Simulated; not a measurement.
# V_F (site 2) in SnF4 (I4/mmm), charge 0, part 2 of 4

How does the lattice of SnF4 (I4/mmm) respond to V_F (site 2) at charge 0, and which states lie at the filling edge? The model is a cell of 40 host atoms with 1 F taken out.

Plane-wave PAW DFT, LDA and PBE0 form with 0.391 exact exchange; relaxation and single points of a defect supercell.

So far. Step 2 (The atoms on their starting sites, LDA): The largest moments in the atoms' spheres: F21 0.05, F7 0.05, F39 0.05, F14 0.05, Sn35 0.03, Sn11 0.03 μB.

### 3. Geometry

Level of this step: plane-wave PAW DFT, LDA; relaxation of all atoms of a supercell.

Each atom starts 0.05 Å or so off its site in a random direction: a symmetric start keeps its symmetry, and would miss off-centre moves and Jahn–Teller distortions.

q0_M1.relax/input.yaml

```yaml
crystal:
  lattice:
    - [-2.02066583, 2.02066583, 3.78527086]
    - [2.02066583, -2.02066583, 3.78527086]
    - [2.02066583, 2.02066583, -3.78527086]
  atoms:
    - { symbol: Sn, position: [0.0, 0.0, 0.0] }
    - { symbol: F, position: [0.75136, 0.75136, 0.0] }
    - { symbol: F, position: [0.5, 0.0, 0.5] }
    - { symbol: F, position: [0.0, 0.5, 0.5] }
    - { symbol: F, position: [0.24864, 0.24864, 0.0] }
  supercell: [2, 2, 2]
  defects: [{ vacancy: 12 }]
basis:
  ecutwfc: 420
  xc_grid: 2
hamiltonian:
  xc: lda
kpoints:
  mp_grid: { grid: [1, 1, 1] }
magnetization:
  spin_polarized: true
  initial_magnetization: 1
  spin_locking: { lock_magnetization: hard }
scf:
  occupations: { method: fixed }
  max_iter: 60
output:
  forces: true
  charged_corrections:
    epsilon: 2.56
    static_epsilon: [12.48, 12.48, 4.33]
    defect_position: [0.25, 0.5, 0.25]
relax:
  f_tol: 0.02
  max_steps: 60
  random_displacement: { amplitude: 0.05, seed: 12 }
checkpoint:
  write: "../q0_M1.relax.run"
  compress: false
  write_wavefunctions: true
  write_every: 100000
```

On the command line:

```console
> dft run input.yaml --threads 4 --pin off --max-ram 9420MiB --backend cpu --events-out ev --progress --plain --runs-dir out
```

Numbers of over 12 decimals in the logs are rounded to 6 here.

What it wrote:

```text
[...]
Crystal: 39 atoms, lattice volume = 494.579 Å³
Basis set: ecut = 420 eV, 9669 PW (Γ), exchange–correlation on 128×128×128 points (8 copies of the dense FFT grid, shifted against one another)
Bands: 204, of which v1, the nominal top of the filled ones, is band 165 counted from 1 (164 counted from 0)
Symmetry: 1 space group operations
k-points: 1
[...]
Starting moments: Σ|m| = 1 μB on 39 of 39 sites
[...]
SCF iter   1: F=—  HF=-71658.070376 eV  |F-HF|=—  |Δ(HF+E_count)|=         —  Δρ=4.93e-2 (↑4.71e-2 ↓4.93e-2)  dr2=2.95e1  dr2_m=6.10e-2  M=1.000 μB ∫|m|=1.032 μB  β_m=0.30  ethr=3.10e-3  ⟨swp⟩=4.0  Hψ=1426  notcnv=0  defer=74
[...]
SCF iter   9: F=-71645.136935 eV  HF=-71645.136937 eV  |F-HF|=2.29e-6  |Δ(HF+E_count)|=   6.94e-6  Δρ=1.67e-5 (↑1.67e-5 ↓1.63e-5)  dr2=3.61e-6  dr2_m=3.53e-9  M=1.000 μB ∫|m|=1.057 μB  ethr=3.04e-9  ⟨swp⟩=4.0  Hψ=1215  notcnv=0
SCF 1 converged in 9 iterations: F = -71645.136935 eV  dr2 = 3.61e-6
[...]
relax step   1: F+E_penalty+E_count = -71645.13693487 eV  Δ(F+E_penalty+E_count) = +0.000e0 eV  max|allowed force component| = 2.068e0 eV/Å  Δτ_max = 0.0000 Å  (9 SCF iters, dr2 threshold 1.00e-5 eV, accepted)
[...]
relax step   2: F+E_penalty+E_count = -71645.75593980 eV  Δ(F+E_penalty+E_count) = -6.190e-1 eV  max|allowed force component| = 5.845e-1 eV/Å  Δτ_max = 0.1326 Å  (6 SCF iters, dr2 threshold 1.00e-4 eV, accepted)
relax step   3: F+E_penalty+E_count = -71645.84610706 eV  Δ(F+E_penalty+E_count) = -9.017e-2 eV  max|allowed force component| = 2.347e-1 eV/Å  Δτ_max = 0.0544 Å  (6 SCF iters, dr2 threshold 2.14e-5 eV, accepted)
relax step   4: F+E_penalty+E_count = -71645.85222111 eV  Δ(F+E_penalty+E_count) = -6.114e-3 eV  max|allowed force component| = 5.224e-2 eV/Å  Δτ_max = 0.0247 Å  (5 SCF iters, dr2 threshold 4.40e-6 eV, accepted)
relax step   5: F+E_penalty+E_count = -71645.85124208 eV  Δ(F+E_penalty+E_count) = +9.790e-4 eV  max|allowed force component| = 1.932e-1 eV/Å  Δτ_max = 0.0886 Å  (9 SCF iters, rejected (line search))
relax step   6: F+E_penalty+E_count = -71645.85706007 eV  Δ(F+E_penalty+E_count) = -4.839e-3 eV  max|allowed force component| = 3.979e-2 eV/Å  Δτ_max = 0.0439 Å  (8 SCF iters, accepted)
relax step   7: F+E_penalty+E_count = -71645.86474727 eV  Δ(F+E_penalty+E_count) = -7.687e-3 eV  max|allowed force component| = 1.329e-1 eV/Å  Δτ_max = 0.1000 Å  (9 SCF iters, accepted)
relax step   8: F+E_penalty+E_count = -71645.87032973 eV  Δ(F+E_penalty+E_count) = -5.582e-3 eV  max|allowed force component| = 2.211e-1 eV/Å  Δτ_max = 0.1483 Å  (7 SCF iters, dr2 threshold 1.02e-5 eV, accepted)
relax step   9: F+E_penalty+E_count = -71645.86805800 eV  Δ(F+E_penalty+E_count) = +2.272e-3 eV  max|allowed force component| = 1.167e-1 eV/Å  Δτ_max = 0.0904 Å  (5 SCF iters, dr2 threshold 4.89e-5 eV, rejected (line search))
relax step  10: F+E_penalty+E_count = -71645.88016045 eV  Δ(F+E_penalty+E_count) = -9.831e-3 eV  max|allowed force component| = 8.846e-2 eV/Å  Δτ_max = 0.0435 Å  (8 SCF iters, accepted)
relax step  11: F+E_penalty+E_count = -71645.88110508 eV  Δ(F+E_penalty+E_count) = -9.446e-4 eV  max|allowed force component| = 2.053e-1 eV/Å  Δτ_max = 0.0728 Å  (8 SCF iters, dr2 threshold 1.25e-6 eV, accepted)
relax step  12: F+E_penalty+E_count = -71645.88406651 eV  Δ(F+E_penalty+E_count) = -2.961e-3 eV  max|allowed force component| = 7.423e-2 eV/Å  Δτ_max = 0.0201 Å  (5 SCF iters, dr2 threshold 6.75e-6 eV, accepted)
relax step  13: F+E_penalty+E_count = -71645.88471146 eV  Δ(F+E_penalty+E_count) = -6.450e-4 eV  max|allowed force component| = 1.256e-2 eV/Å  Δτ_max = 0.0133 Å  (6 SCF iters, dr2 threshold 7.20e-7 eV, accepted)
[...]
relax step  14: F+E_penalty+E_count = -71645.88471156 eV  Δ(F+E_penalty+E_count) = -9.847e-8 eV  max|allowed force component| = 1.262e-2 eV/Å  Δτ_max = 0.0000 Å  (2 SCF iters, accepted)
NSCF: frozen V_eff on 1 k-points
the band table was solved once a step of the walk had ended and its energy, with any forces and stress, was formed, with the checks that follow a solve (1763 applications of the Hamiltonian). They found nothing against the state; [...]
SCF converged after 2 iterations
Magnetization: 1.0000 μB (165.0000 up, 164.0000 down)
Absolute magnetization: 1.0372 μB (∫|ρ↑−ρ↓|, with the PAW one-centre terms)
[...]
Per-site moments (μB) at R_I (Å): [(0.00519582, 0.782367), (0.00472658, 0.782632), (0.00182703, 0.832618), [... 36 left out ...]
Free energy (F): -71645.884712 eV
[...]
Internal energy: -71645.884712 eV  (E = F + TS)
E sigma→0 (E₀):  -71645.884712 eV
Fermi energy:    5.229315 (↑ 5.229315, ↓ 2.832736) eV
[...]
--- Forces (eV/Å), atoms counted from 1 ---
  atom   1  Sn     0.00225572     0.00190668     0.00076962
  atom   2  F     -0.00000605    -0.00236544     0.00390898
  atom   3  F     -0.00031740    -0.00194300    -0.00099751
  atom   4  F     -0.00006524    -0.00071819     0.00152616
  atom   5  F      0.00018620    -0.00123542    -0.00826224
  atom   6  Sn     0.00026813    -0.00036826    -0.00337640
  atom   7  F     -0.00011797     0.00104150     0.00895339
  atom   8  F      0.00000422    -0.00396039     0.00104365
  atom   9  F      0.01228799     0.00170387     0.00244861
  atom  10  F     -0.00004382    -0.00026608     0.00625865
  atom  11  Sn    -0.00022922    -0.00278418    -0.00836146
  atom  12  F     -0.00001182    -0.00222643    -0.00474434
  atom  13  F     -0.01262093     0.00171041     0.00235552
  atom  14  F     -0.00005619     0.00099810    -0.00457559
  atom  15  Sn    -0.00209011     0.00190502     0.00029177
  atom  16  F      0.00003198    -0.00220945     0.00424684
  atom  17  F      0.00045604    -0.00273153    -0.00098970
  atom  18  F      0.00008688    -0.00049437     0.00079879
  atom  19  F     -0.00015551    -0.00138508    -0.00865993
  atom  20  Sn     0.00006716     0.00136336    -0.00082279
  atom  21  F      0.00013226    -0.00002564     0.00638233
  atom  22  F     -0.00004673     0.00469382     0.00095492
  atom  23  F      0.01030851    -0.00307204     0.00129446
  atom  24  F     -0.00006727    -0.00092043     0.00432117
[...]
atom  32  F     -0.00074964     0.00385604    -0.00049252
  atom  33  F      0.00007255     0.00063575    -0.00142336
  atom  34  F     -0.00076011     0.00072871    -0.00722144
  atom  35  Sn    -0.00020593     0.01179845    -0.00329187
  atom  36  F     -0.00008425     0.00100480    -0.00386836
  atom  37  F     -0.00007170    -0.00466659    -0.00015070
  atom  38  F     -0.01051295    -0.00316870     0.00140441
  atom  39  F      0.00004672     0.00063834    -0.00791118
  max |Σ_I F_I| component: 1.88e-4 eV/Å
--- Band table (eV) ---
[...]
--- Relaxed structure (14 steps of the walk, 12 accepted, 0 SCFs on fresh bases) ---
  F+E_penalty+E_count = -71645.88471156 eV   max|allowed force component| = 1.262e-2 eV/Å
  atoms:
    - { symbol: Sn, position: [0.010753, 0.002694, 0.009265] }
    - { symbol: F, position: [0.377853, 0.381609, 0.014620] }
    - { symbol: F, position: [0.258838, 0.000459, 0.258361] }
    - { symbol: F, position: [-0.003976, 0.245528, 0.250961] }
    - { symbol: F, position: [0.132346, 0.135462, 0.013243] }
    - { symbol: Sn, position: [-0.002112, 0.000137, 0.498370] }
    - { symbol: F, position: [0.356351, 0.374291, 0.482613] }
    - { symbol: F, position: [0.247607, 0.000119, 0.748013] }
    - { symbol: F, position: [-0.000853, 0.253065, 0.752397] }
    - { symbol: F, position: [0.127232, 0.124791, 0.503009] }
    - { symbol: Sn, position: [-0.042281, 0.500407, -0.042065] }
    - { symbol: F, position: [0.374749, 0.875104, 0.000212] }
    - { symbol: F, position: [-0.000860, 0.747357, 0.246684] }
    - { symbol: F, position: [0.139753, 0.620248, 0.020063] }
    - { symbol: Sn, position: [0.010759, 0.501951, 0.508514] }
    - { symbol: F, position: [0.377849, 0.863711, 0.496734] }
    - { symbol: F, position: [0.258850, 0.500992, 0.758890] }
    - { symbol: F, position: [0.008682, 0.754150, 0.754992] }
    - { symbol: F, position: [0.132371, 0.619601, 0.497387] }
    - { symbol: Sn, position: [0.497834, 0.000160, -0.001717] }
    - { symbol: F, position: [0.900580, 0.380556, 0.020568] }
    - { symbol: F, position: [0.749567, 0.000199, 0.249943] }
    - { symbol: F, position: [0.502235, 0.248846, 0.251209] }
    - { symbol: F, position: [0.624535, 0.125189, -8.311640231567496e-5] }
    - { symbol: Sn, position: [0.506304, -0.002542, 0.508506] }
    - { symbol: F, position: [0.888740, 0.388584, 0.523326] }
    - { symbol: F, position: [0.757646, 0.000393, 0.759383] }
    - { symbol: F, position: [0.500159, 0.245861, 0.754762] }
    - { symbol: F, position: [0.634269, 0.134333, 0.523179] }
    - { symbol: Sn, position: [0.506307, 0.498260, 0.009301] }
    - { symbol: F, position: [0.888751, 0.865870, 0.000635] }
    - { symbol: F, position: [0.757652, 0.498785, 0.257758] }
    - { symbol: F, position: [0.505046, 0.754727, 0.250782] }
    - { symbol: F, position: [0.634278, 0.611559, 0.000403] }
    - { symbol: Sn, position: [0.462748, 0.500637, 0.462734] }
    - { symbol: F, position: [0.877473, 0.875429, 0.502616] }
    - { symbol: F, position: [0.718125, 0.500026, 0.718602] }
    - { symbol: F, position: [0.502294, 0.751627, 0.754048] }
    - { symbol: F, position: [0.610647, 0.626818, 0.484369] }
```

Run time: 56 s. Hardware: 4 threads of Arm Neoverse V1, shared host; peak memory 0.91 GiB; 3.6 min of CPU time.

Step by step:

```
step  energy less that of the first step (eV)  largest force component (eV/Å)
   1                                   0.0000                          2.0677
   2                                  -0.6190                          0.5845
   3                                  -0.7092                          0.2347
   4                                  -0.7153                          0.0522
   5                                  -0.7143                          0.1932
   6                                  -0.7201                          0.0398
   7                                  -0.7278                          0.1329
   8                                  -0.7334                          0.2211
   9                                  -0.7311                          0.1167
  10                                  -0.7432                          0.0885
  11                                  -0.7442                          0.2053
  12                                  -0.7471                          0.0742
  13                                  -0.7478                          0.0126
  14                                  -0.7478                          0.0126
```

Relaxation steps 5, 9 were tried and not accepted.

The atoms that moved most (Å, from the sites as typed, ahead of the random displacement, the mean shift of all atoms taken out):

```
atom      dx      dy      dz  length
Sn11   0.000  -0.351   0.003   0.351
Sn35   0.000  -0.313   0.006   0.313
 F37   0.000  -0.265  -0.002   0.265
 F21   0.000   0.155   0.071   0.171
 F14   0.000   0.151  -0.065   0.164
  F7   0.000  -0.152  -0.024   0.153
 F39   0.000  -0.137   0.035   0.142
 F31  -0.092   0.086   0.021   0.128
```

Final coordinates:

```xyz
39
Lattice="-4.0413 4.0413 7.5705 4.0413 -4.0413 7.5705 4.0413 4.0413 -7.5705" Properties=species:S:1:pos:R:3 pbc="T T T"
Sn    0.0049    0.0700    0.0317
F     0.0743    0.0439    5.6389
F    -0.0001    2.0883    0.0071
F     2.0225    0.0059   -0.0712
F     0.0661    0.0409    1.9272
Sn    2.0232    2.0050   -3.7879
F     2.0229    1.8779    1.8777
F     2.0228    4.0231   -3.7874
F     4.0669    2.0145   -3.7867
F     2.0230    2.0427   -1.9001
Sn    2.0232   -2.3632    3.7867
F     2.0230   -2.0212    9.4605
F     4.0207   -2.0269    3.7839
F     2.0229   -1.8608    5.6017
Sn    4.0401    0.0700    0.0318
F     3.9710    0.0439    5.6387
F     4.0455    2.0884    0.0072
F     6.0639    0.0385    0.0594
F     3.9792    0.0410    1.9273
Sn   -2.0182    2.0043    3.7831
F    -2.0185    2.1847    9.5432
F    -2.0183    4.0385    3.7839
F    -0.0088    2.0392    3.7843
F    -2.0184    2.0177    5.6764
Sn   -0.0014    4.1115   -0.0359
F     0.0936    4.1362    5.7082
F     0.0086    6.1292   -0.0102
F     2.0225    4.0779   -0.0662
F     0.0939    4.1347    1.8580
Sn    0.0051    0.0701    7.5347
F    -0.0899    0.0950   13.2786
F    -0.0045    2.0879    7.5605
F     2.0225    0.0045    7.6386
F    -0.0902    0.0934    9.4286
Sn    2.0232    1.7169    3.7902
F     2.0230    2.0395    9.4653
F     2.0227    3.7855    3.7819
F     4.0550    2.0397    3.7843
F     2.0229    1.8921    5.7013
```

The largest force component ends at 0.0126 eV/Å, within the tolerance of 0.02 eV/Å. The energy fell by 0.75 eV, counted from the randomly displaced start.

The atoms nearest to the centre after the run:

| atom | distance (Å) |
| --- | --- |
| Sn35 | 1.717 |
| Sn11 | 2.363 |
| F21 | 2.595 |
| F14 | 2.600 |
| F7 | 2.677 |
| F2 | 2.688 |
| F16 | 2.691 |
| F39 | 2.693 |
| F5 | 2.697 |
| F19 | 2.700 |

(Continued in part 3 of 4.)

[Logs are printed without paths, hosts, clocks, repeated set-up lines and the standing remarks that a program may print on its own settings, such as how far it seeks lower states.]

[Hosts, paths, dates, database ids (printed as entryN), source tags and the programs' standing remarks are cut or masked in the printed files.]

[A defect's name tells the site on which it was built; relaxed atoms can leave that site.]

[For some hosts the program warned that the k-mesh of the response run may be too coarse for force constants and the static dielectric constant; such warnings are not shown here.]
